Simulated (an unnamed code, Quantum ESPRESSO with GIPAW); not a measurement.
# 19F and 23Na NMR of NaAsF6, calculated

Aim: the magnetic shielding tensor of every site in NaAsF6 and the field gradients at its nuclei.

Calculated with Quantum ESPRESSO with GIPAW 8.0dev (patched build); DFT, PBEsol, plane-wave PAW (pslibrary 1.0.0 recipes), scalar-relativistic, GIPAW; a patched development version of the program.

## (1) Set-up

It takes space group R-3 (No. 148, trigonal). The conventional cell has a = 5.097 Å, b = 5.097 Å, c = 14.122 Å, α = 90.00°, β = 90.00°, γ = 120.00°. As has 6 F at 1.76 Å nearest. Na has 6 F at 2.30 Å nearest. F has 1 As at 1.76 Å and 1 Na at 2.30 Å nearest. Farther neighbours and most contacts between anions are not listed.

Structure file:

```cif
data_structure
_symmetry_space_group_name_H-M 'P 1'
_symmetry_Int_Tables_number 1
_cell_length_a 5.5513
_cell_length_b 5.5513
_cell_length_c 5.5513
_cell_angle_alpha 54.651
_cell_angle_beta 54.651
_cell_angle_gamma 54.651
_cell_volume 105.89
loop_
_atom_site_label
_atom_site_type_symbol
_atom_site_fract_x
_atom_site_fract_y
_atom_site_fract_z
_atom_site_occupancy
As1 As 0.00000 0.00000 0.00000 1
Na2 Na 0.50000 0.50000 0.50000 1
F3 F 0.35610 0.79351 0.06619 1
F4 F 0.06619 0.35610 0.79351 1
F5 F 0.79351 0.06619 0.35610 1
F6 F 0.64390 0.20649 0.93381 1
F7 F 0.93381 0.64390 0.20649 1
F8 F 0.20649 0.93381 0.64390 1
```

The cell is a computed entry of the Materials Project; it need not be the form that is stable at ambient conditions.

This structure had its atoms relaxed beforehand (DFT, PBEsol, plane-wave PAW (pslibrary 1.0.0 recipes), Quantum ESPRESSO with GIPAW), starting from the database entry, since shieldings follow bond lengths closely.

## (2) The SCF step

GIPAW is a response on top of the ground state, so the wavefunctions come first. Their errors pass straight into the induced current, hence the tight threshold. No empty states are asked for: the response is solved without them. The mesh has a spacing of 0.50 Å⁻¹ at most. The PAW files were made with ld1.x from the pslibrary 1.0.0 recipes, with GIPAW reconstruction switched on (the recipe of F slightly mended, as the packaged one fails to give a sound file).

Input file scf.in:

```
&control
  calculation = 'scf'
  prefix = 'x'
  outdir = './tmp/'
  pseudo_dir = './'
/
&system
  ibrav = 0
  nat = 8
  ntyp = 3
  ecutwfc = 75
  ecutrho = 450
  nbnd = 33
/
&electrons
  conv_thr = 1.0d-10
  mixing_beta = 0.7
  electron_maxstep = 100
/
ATOMIC_SPECIES
  As 74.922 As.pbesol-dn-kjpaw_psl.1.0.0-gipaw.UPF
  Na 22.990 Na.pbesol-spn-kjpaw_psl.1.0.0-gipaw.UPF
  F 18.998 F.pbesol-n-kjpaw_psl.1.0.0-gipaw.UPF
CELL_PARAMETERS angstrom
  2.54831703 1.47127152 4.70729457
  -2.54831703 1.47127152 4.70729457
  0.00000000 -2.94254304 4.70729457
ATOMIC_POSITIONS crystal
  As 0.00000000 -0.00000000 0.00000000
  Na 0.50000000 0.50000000 0.50000000
  F 0.35609532 0.79350624 0.06618862
  F 0.06618862 0.35609532 0.79350624
  F 0.79350624 0.06618862 0.35609532
  F 0.64390468 0.20649376 0.93381138
  F 0.93381138 0.64390468 0.20649376
  F 0.20649376 0.93381138 0.64390468
K_POINTS automatic
  3 3 3 0 0 0
```

Run with:

```console
> mpirun -np 4 pw.x -nk 4 -in scf.in > scf.out
```

The log of the run:

```text
using ibrav=0 with symmetry is DISCOURAGED, use correct ibrav instead

     bravais-lattice index     =            0
     lattice parameter (alat)  =      10.4905  a.u.
     unit-cell volume          =     714.6041 (a.u.)^3
     number of atoms/cell      =            8
     number of atomic types    =            3
     number of electrons       =        66.00
     number of Kohn-Sham states=           33
     kinetic-energy cutoff     =      75.0000  Ry
     charge density cutoff     =     450.0000  Ry
     scf convergence threshold =      1.0E-10
     mixing beta               =       0.7000
     number of iterations used =            8  plain     mixing
     Exchange-correlation= SLA-PW-PSX-PSC
                           (   1   4  10   8   0   0   0)
[...]
As               15.00    74.92200     As( 1.00)
     Na                9.00    22.99000     Na( 1.00)
     F                 7.00    18.99800     F ( 1.00)

      6 Sym. Ops., with inversion, found
[...]
number of k points=     6
[...]
Dense  grid:   115087 G-vectors     FFT dimensions: (  72,  72,  72)

     Smooth grid:    62731 G-vectors     FFT dimensions: (  60,  60,  60)

     Initial potential from superposition of free atoms

     starting charge      65.9933, renormalised to      66.0000
     Starting wfcs are   38 randomized atomic wfcs

     Self-consistent Calculation

     iteration #  1     ecut=    75.00 Ry     beta= 0.70
     Davidson diagonalization with overlap
     ethr =  1.00E-02,  avg # of iterations =  2.0

     total energy              =    -814.65134964 Ry
     estimated scf accuracy    <       1.01347469 Ry

     iteration #  2     ecut=    75.00 Ry     beta= 0.70
     Davidson diagonalization with overlap
     ethr =  1.54E-03,  avg # of iterations =  3.2

     total energy              =    -815.00064160 Ry
     estimated scf accuracy    <       0.85499138 Ry

     iteration #  3     ecut=    75.00 Ry     beta= 0.70
     Davidson diagonalization with overlap
     ethr =  1.30E-03,  avg # of iterations =  2.2

     total energy              =    -815.13506403 Ry
     estimated scf accuracy    <       0.01308235 Ry

[...]
total energy              =    -815.14886536 Ry
[...]
iteration # 10     ecut=    75.00 Ry     beta= 0.70
     Davidson diagonalization with overlap
     ethr =  5.08E-11,  avg # of iterations =  5.3

     total energy              =    -815.14886539 Ry
     estimated scf accuracy    <          6.0E-10 Ry

     iteration # 11     ecut=    75.00 Ry     beta= 0.70
     Davidson diagonalization with overlap
     ethr =  9.07E-13,  avg # of iterations =  5.3

     End of self-consistent calculation
     [one-electron energies left out]

!    total energy              =    -815.14886539 Ry
     total all-electron energy =     -6038.505531 Ry
     estimated scf accuracy    <          3.4E-11 Ry

     The total energy is the sum of the following terms:
     one-electron contribution =    -470.89556541 Ry
     hartree contribution      =     268.97714631 Ry
     xc contribution           =    -123.15318320 Ry
     ewald contribution        =    -302.65429290 Ry
     one-center paw contrib.   =    -187.42297019 Ry

     convergence has been achieved in  11 iterations
[...]
JOB DONE.
```

Wall time 21 s (4 MPI ranks of Arm Neoverse V2, shared host); peak memory 0.91 GiB; 86 s of CPU time.

It converged in 11 cycles to an estimated accuracy of 3e-11 Ry, on 6 irreducible k-points.

## (3) Magnetic response

A uniform field breaks periodicity, so gipaw.x applies it as a wave of small q and takes the limit. It solves for the first-order states, builds the induced current and gets the field at each nucleus by Biot–Savart; the PAW spheres add what the smooth waves miss near the nuclei. pawproj makes the reconstruction use the PAW data sets' own projectors.

Input file nmr.in:

```
&inputgipaw
  job = 'nmr'
  prefix = 'x'
  tmp_dir = './tmp/'
  restart_mode = 'from_scratch'
  verbosity = 'low'
  q_gipaw = 0.01
  spline_ps = .true.
  conv_threshold = 1.0d-11
  use_nmr_macroscopic_shape = .false.
  pawproj(1) = .true.
  pawproj(2) = .true.
  pawproj(3) = .true.
/
```

Run with:

```console
> mpirun -np 4 gipaw.x -in nmr.in > nmr.out
```

The log of the run:

```text
[banner, memory and clock lines left out]
[a note of our patched build left out]

     Parallelizing q-star over 1 images

     IMPORTANT: XC functional enforced from input :
     Exchange-correlation= PBESOL
                           (   1   4  10   8   0   0   0)
     Any further DFT definition will be discarded
     Please, verify this is what you really want

[...]
WARNING: some symmetry operations do not permute x, y and z, so the susceptibility and the shape term are
     wrong: all shieldings move alike (in wurtzite BN nosym gave 13 and 6 ppm more at 3 and 6 points an axis).
     Run pw.x with nosym, and raise the mesh until the susceptibility stays

     alpha_pv=     92.5012 eV

     spline_ps is .false., expect some extrapolation errors

     q-space interpolation up to    90.00 Rydberg

     GIPAW job: nmr
     NMR macroscopic correction: no
[...]
Computing the magnetic susceptibility     isolve=0    ethr=  0.1000E-10
     Starting from scratch
     k-point #    1 of     6      pool #  1    cpu time:       1.0
[...]
End of magnetic susceptibility calculation

     f-sum rule (1st term):
           -47.2667         -0.0003          0.0000
             0.0003        -47.2667         -0.0000
            -0.0000         -0.0000        -47.2658

     f-sum rule (2nd term):
            -2.6105          0.0003         -0.0000
            -0.0003         -2.6105         -0.0000
            -0.0000         -0.0000         -2.6108

     f-sum rule (should be   -49.8730):
           -49.8772          0.0000          0.0000
            -0.0000        -49.8772         -0.0000
            -0.0000         -0.0000        -49.8766

[... susceptibilities left out ...]
     Contributions to the NMR chemical shifts: -------------------------------

     Macroscopic shape contribution in ppm:                    0.00
             0.0000          0.0000          0.0000
             0.0000          0.0000          0.0000
             0.0000          0.0000          0.0000

     Core contribution in ppm:

     Atom  1  As  pos: (  0.000000  0.000000  0.000000)  core sigma:        2539.84
     Atom  2  Na  pos: (  0.000000  0.000000  1.271939)  core sigma:         376.66
     Atom  3  F   pos: ( -0.200792  0.269596  1.030940)  core sigma:         305.83
     Atom  4  F   pos: ( -0.133081 -0.308689  1.030940)  core sigma:         305.83
     Atom  5  F   pos: (  0.333873  0.039093  1.030940)  core sigma:         305.83
     Atom  6  F   pos: (  0.200792 -0.269596  1.512937)  core sigma:         305.83
     Atom  7  F   pos: (  0.133081  0.308689  1.512937)  core sigma:         305.83
     Atom  8  F   pos: ( -0.333873 -0.039093  1.512937)  core sigma:         305.83

     Bare contribution in ppm:

     Atom  1  As  pos: (  0.000000  0.000000  0.000000)  bare sigma:          20.39
[...]
Atom  2  Na  pos: (  0.000000  0.000000  1.271939)  bare sigma:         126.28
[...]
Atom  3  F   pos: ( -0.200792  0.269596  1.030940)  bare sigma:          65.12
[...]
Atom  4  F   pos: ( -0.133081 -0.308689  1.030940)  bare sigma:          65.12
[...]
Atom  5  F   pos: (  0.333873  0.039093  1.030940)  bare sigma:          65.12
[...]
Atom  6  F   pos: (  0.200792 -0.269596  1.512937)  bare sigma:          65.12
[...]
Atom  7  F   pos: (  0.133081  0.308689  1.512937)  bare sigma:          65.12
[...]
Atom  8  F   pos: ( -0.333873 -0.039093  1.512937)  bare sigma:          65.12
[...]
Diamagnetic contribution in ppm:

     Atom  1  As  pos: (  0.000000  0.000000  0.000000)  dia sigma:         310.51
[...]
Atom  2  Na  pos: (  0.000000  0.000000  1.271939)  dia sigma:         108.27
[...]
Atom  3  F   pos: ( -0.200792  0.269596  1.030940)  dia sigma:          42.83
[...]
Atom  4  F   pos: ( -0.133081 -0.308689  1.030940)  dia sigma:          42.83
[...]
Atom  5  F   pos: (  0.333873  0.039093  1.030940)  dia sigma:          42.83
[...]
Atom  6  F   pos: (  0.200792 -0.269596  1.512937)  dia sigma:          42.83
[...]
Atom  7  F   pos: (  0.133081  0.308689  1.512937)  dia sigma:          42.83
[...]
Atom  8  F   pos: ( -0.333873 -0.039093  1.512937)  dia sigma:          42.83
[...]
Paramagnetic contribution in ppm:

     Atom  1  As  pos: (  0.000000  0.000000  0.000000)  para sigma:        -618.81
[...]
Atom  2  Na  pos: (  0.000000  0.000000  1.271939)  para sigma:         610.22
[...]
Atom  3  F   pos: ( -0.200792  0.269596  1.030940)  para sigma:          83.42
[...]
Atom  4  F   pos: ( -0.133081 -0.308689  1.030940)  para sigma:          83.42
[...]
Atom  5  F   pos: (  0.333873  0.039093  1.030940)  para sigma:          83.42
[...]
Atom  6  F   pos: (  0.200792 -0.269596  1.512937)  para sigma:          83.42
[...]
Atom  7  F   pos: (  0.133081  0.308689  1.512937)  para sigma:          83.42
[...]
Atom  8  F   pos: ( -0.333873 -0.039093  1.512937)  para sigma:          83.42
[...]
Paramagnetic US occ-occ contribution in ppm:

     Atom  1  As  pos: (  0.000000  0.000000  0.000000)  para_oo sigma:         -13.26
[...]
Atom  2  Na  pos: (  0.000000  0.000000  1.271939)  para_oo sigma:          -2.51
[...]
Atom  3  F   pos: ( -0.200792  0.269596  1.030940)  para_oo sigma:          -1.26
[...]
Atom  4  F   pos: ( -0.133081 -0.308689  1.030940)  para_oo sigma:          -1.26
[...]
Atom  5  F   pos: (  0.333873  0.039093  1.030940)  para_oo sigma:          -1.26
[...]
Atom  6  F   pos: (  0.200792 -0.269596  1.512937)  para_oo sigma:          -1.26
[...]
Atom  7  F   pos: (  0.133081  0.308689  1.512937)  para_oo sigma:          -1.26
[...]
Atom  8  F   pos: ( -0.333873 -0.039093  1.512937)  para_oo sigma:          -1.26
[...]
Paramagnetic US L_R Q_R contribution in ppm:

     Atom  1  As  pos: (  0.000000  0.000000  0.000000)  para_lq sigma:        -979.73
[...]
Atom  2  Na  pos: (  0.000000  0.000000  1.271939)  para_lq sigma:        -659.69
[...]
Atom  3  F   pos: ( -0.200792  0.269596  1.030940)  para_lq sigma:        -343.04
[...]
Atom  4  F   pos: ( -0.133081 -0.308689  1.030940)  para_lq sigma:        -343.04
[...]
Atom  5  F   pos: (  0.333873  0.039093  1.030940)  para_lq sigma:        -343.04
[...]
Atom  6  F   pos: (  0.200792 -0.269596  1.512937)  para_lq sigma:        -343.04
[...]
Atom  7  F   pos: (  0.133081  0.308689  1.512937)  para_lq sigma:        -343.04
[...]
Atom  8  F   pos: ( -0.333873 -0.039093  1.512937)  para_lq sigma:        -343.04
[...]
Total NMR chemical shifts in ppm: ---------------------------------------
     (adopting the Simpson convention for anisotropy and asymmetry)-----------

     Atom  1  As  pos: (  0.000000  0.000000  0.000000)  Total sigma:        1258.94
          1258.5655          6.7722         -0.0000
            -6.7722       1258.5655         -0.0000
            -0.0000          0.0000       1259.6744

     As      1    anisotropy:      1.11    eta:    0.0000
[...]
Atom  2  Na  pos: (  0.000000  0.000000  1.271939)  Total sigma:         559.22
           558.5036         -1.8812          0.0000
             1.8812        558.5036          0.0000
             0.0000          0.0000        560.6422

     Na      2    anisotropy:      2.14    eta:    0.0000
[...]
Atom  3  F   pos: ( -0.200792  0.269596  1.030940)  Total sigma:         152.90
           258.4720          5.4715        146.3592
             4.1558         47.0170          4.7048
           146.0862          3.0550        153.2060

     F       3    anisotropy:    312.70    eta:    0.0174
[...]
Atom  4  F   pos: ( -0.133081 -0.308689  1.030940)  Total sigma:         152.90
[... its tensor is left out ...]
     Atom  5  F   pos: (  0.333873  0.039093  1.030940)  Total sigma:         152.90
[... its tensor is left out ...]
     Atom  6  F   pos: (  0.200792 -0.269596  1.512937)  Total sigma:         152.90
[... its tensor is left out ...]
     Atom  7  F   pos: (  0.133081  0.308689  1.512937)  Total sigma:         152.90
[... its tensor is left out ...]
     Atom  8  F   pos: ( -0.333873 -0.039093  1.512937)  Total sigma:         152.90
[... its tensor is left out ...]
```

The job ended after 4.3 min (4 MPI ranks; peak memory 0.57 GiB).

The f-sum rule is met to 0.0042 of 49.9 (0.008 %). Converged shieldings require that this miss be small, but a small miss does not prove them. gipaw.x warns that with these symmetry operations the susceptibility and the shape term are unreliable; the other terms are not touched.

From the symmetric part of each tensor, with principal values σ11 ≤ σ22 ≤ σ33: σ_iso is their mean, the span is σ33 − σ11 and the skew 3(σ_iso − σ22)/span. (gipaw.x prints an anisotropy in another convention.)

```csv
site,atom no.,atoms in cell,σ_iso (ppm),span (ppm),skew
As,1,1,1259,1,1.00
Na,2,1,559.2,2.1,1.00
F,3,6,152.9,314.5,0.98
```

The macroscopic shape term is switched off. For a spherical sample the valence susceptibility of this run would add about 7 ppm to every site, a rough estimate, since the susceptibility converges slowly and lacks part of the PAW terms, above all in hexagonal and trigonal cells. Differences within the crystal don't depend on it, but shieldings of different compounds can't be compared to better than a few ppm without it.

An axis of order three or more runs through As and Na, so two principal values coincide and the skew is ±1. In this run the largest span is that of F (site symmetry 1), with principal values 46.8, 50.5 and 361.4 ppm. On F the most shielded direction lies along its short bond to As: a field along the bond can't mix the bonding orbital with those across it, so the paramagnetic term is smallest there.

How the isotropic values are made up (ppm). The core part is that of the free atom's core; bare is the current of the smooth valence states; the last two are what the PAW spheres add to the diamagnetic and the paramagnetic current:

```csv
site,core,bare,"reconstruction, dia","reconstruction, para"
As,2539.8,20.4,310.5,-1611.8
Na,376.7,126.3,108.3,-52.0
F,305.8,65.1,42.8,-260.9
```

[end of part 1 of 2]

[Banner, clock, file and message-heading lines were taken out of the pw.x and gipaw.x logs.]

[Logs are printed without paths, hosts, clocks, repeated set-up lines and the standing remarks that a program may print on its own settings, such as how far it seeks lower states.]

[Hosts, paths, dates, database ids (printed as entryN), source tags and the programs' standing remarks are cut or masked in the printed files.]

[Where no reference line passes its bar on scatter, no shift is given, so a measured shift of this compound may stand uncompared.]
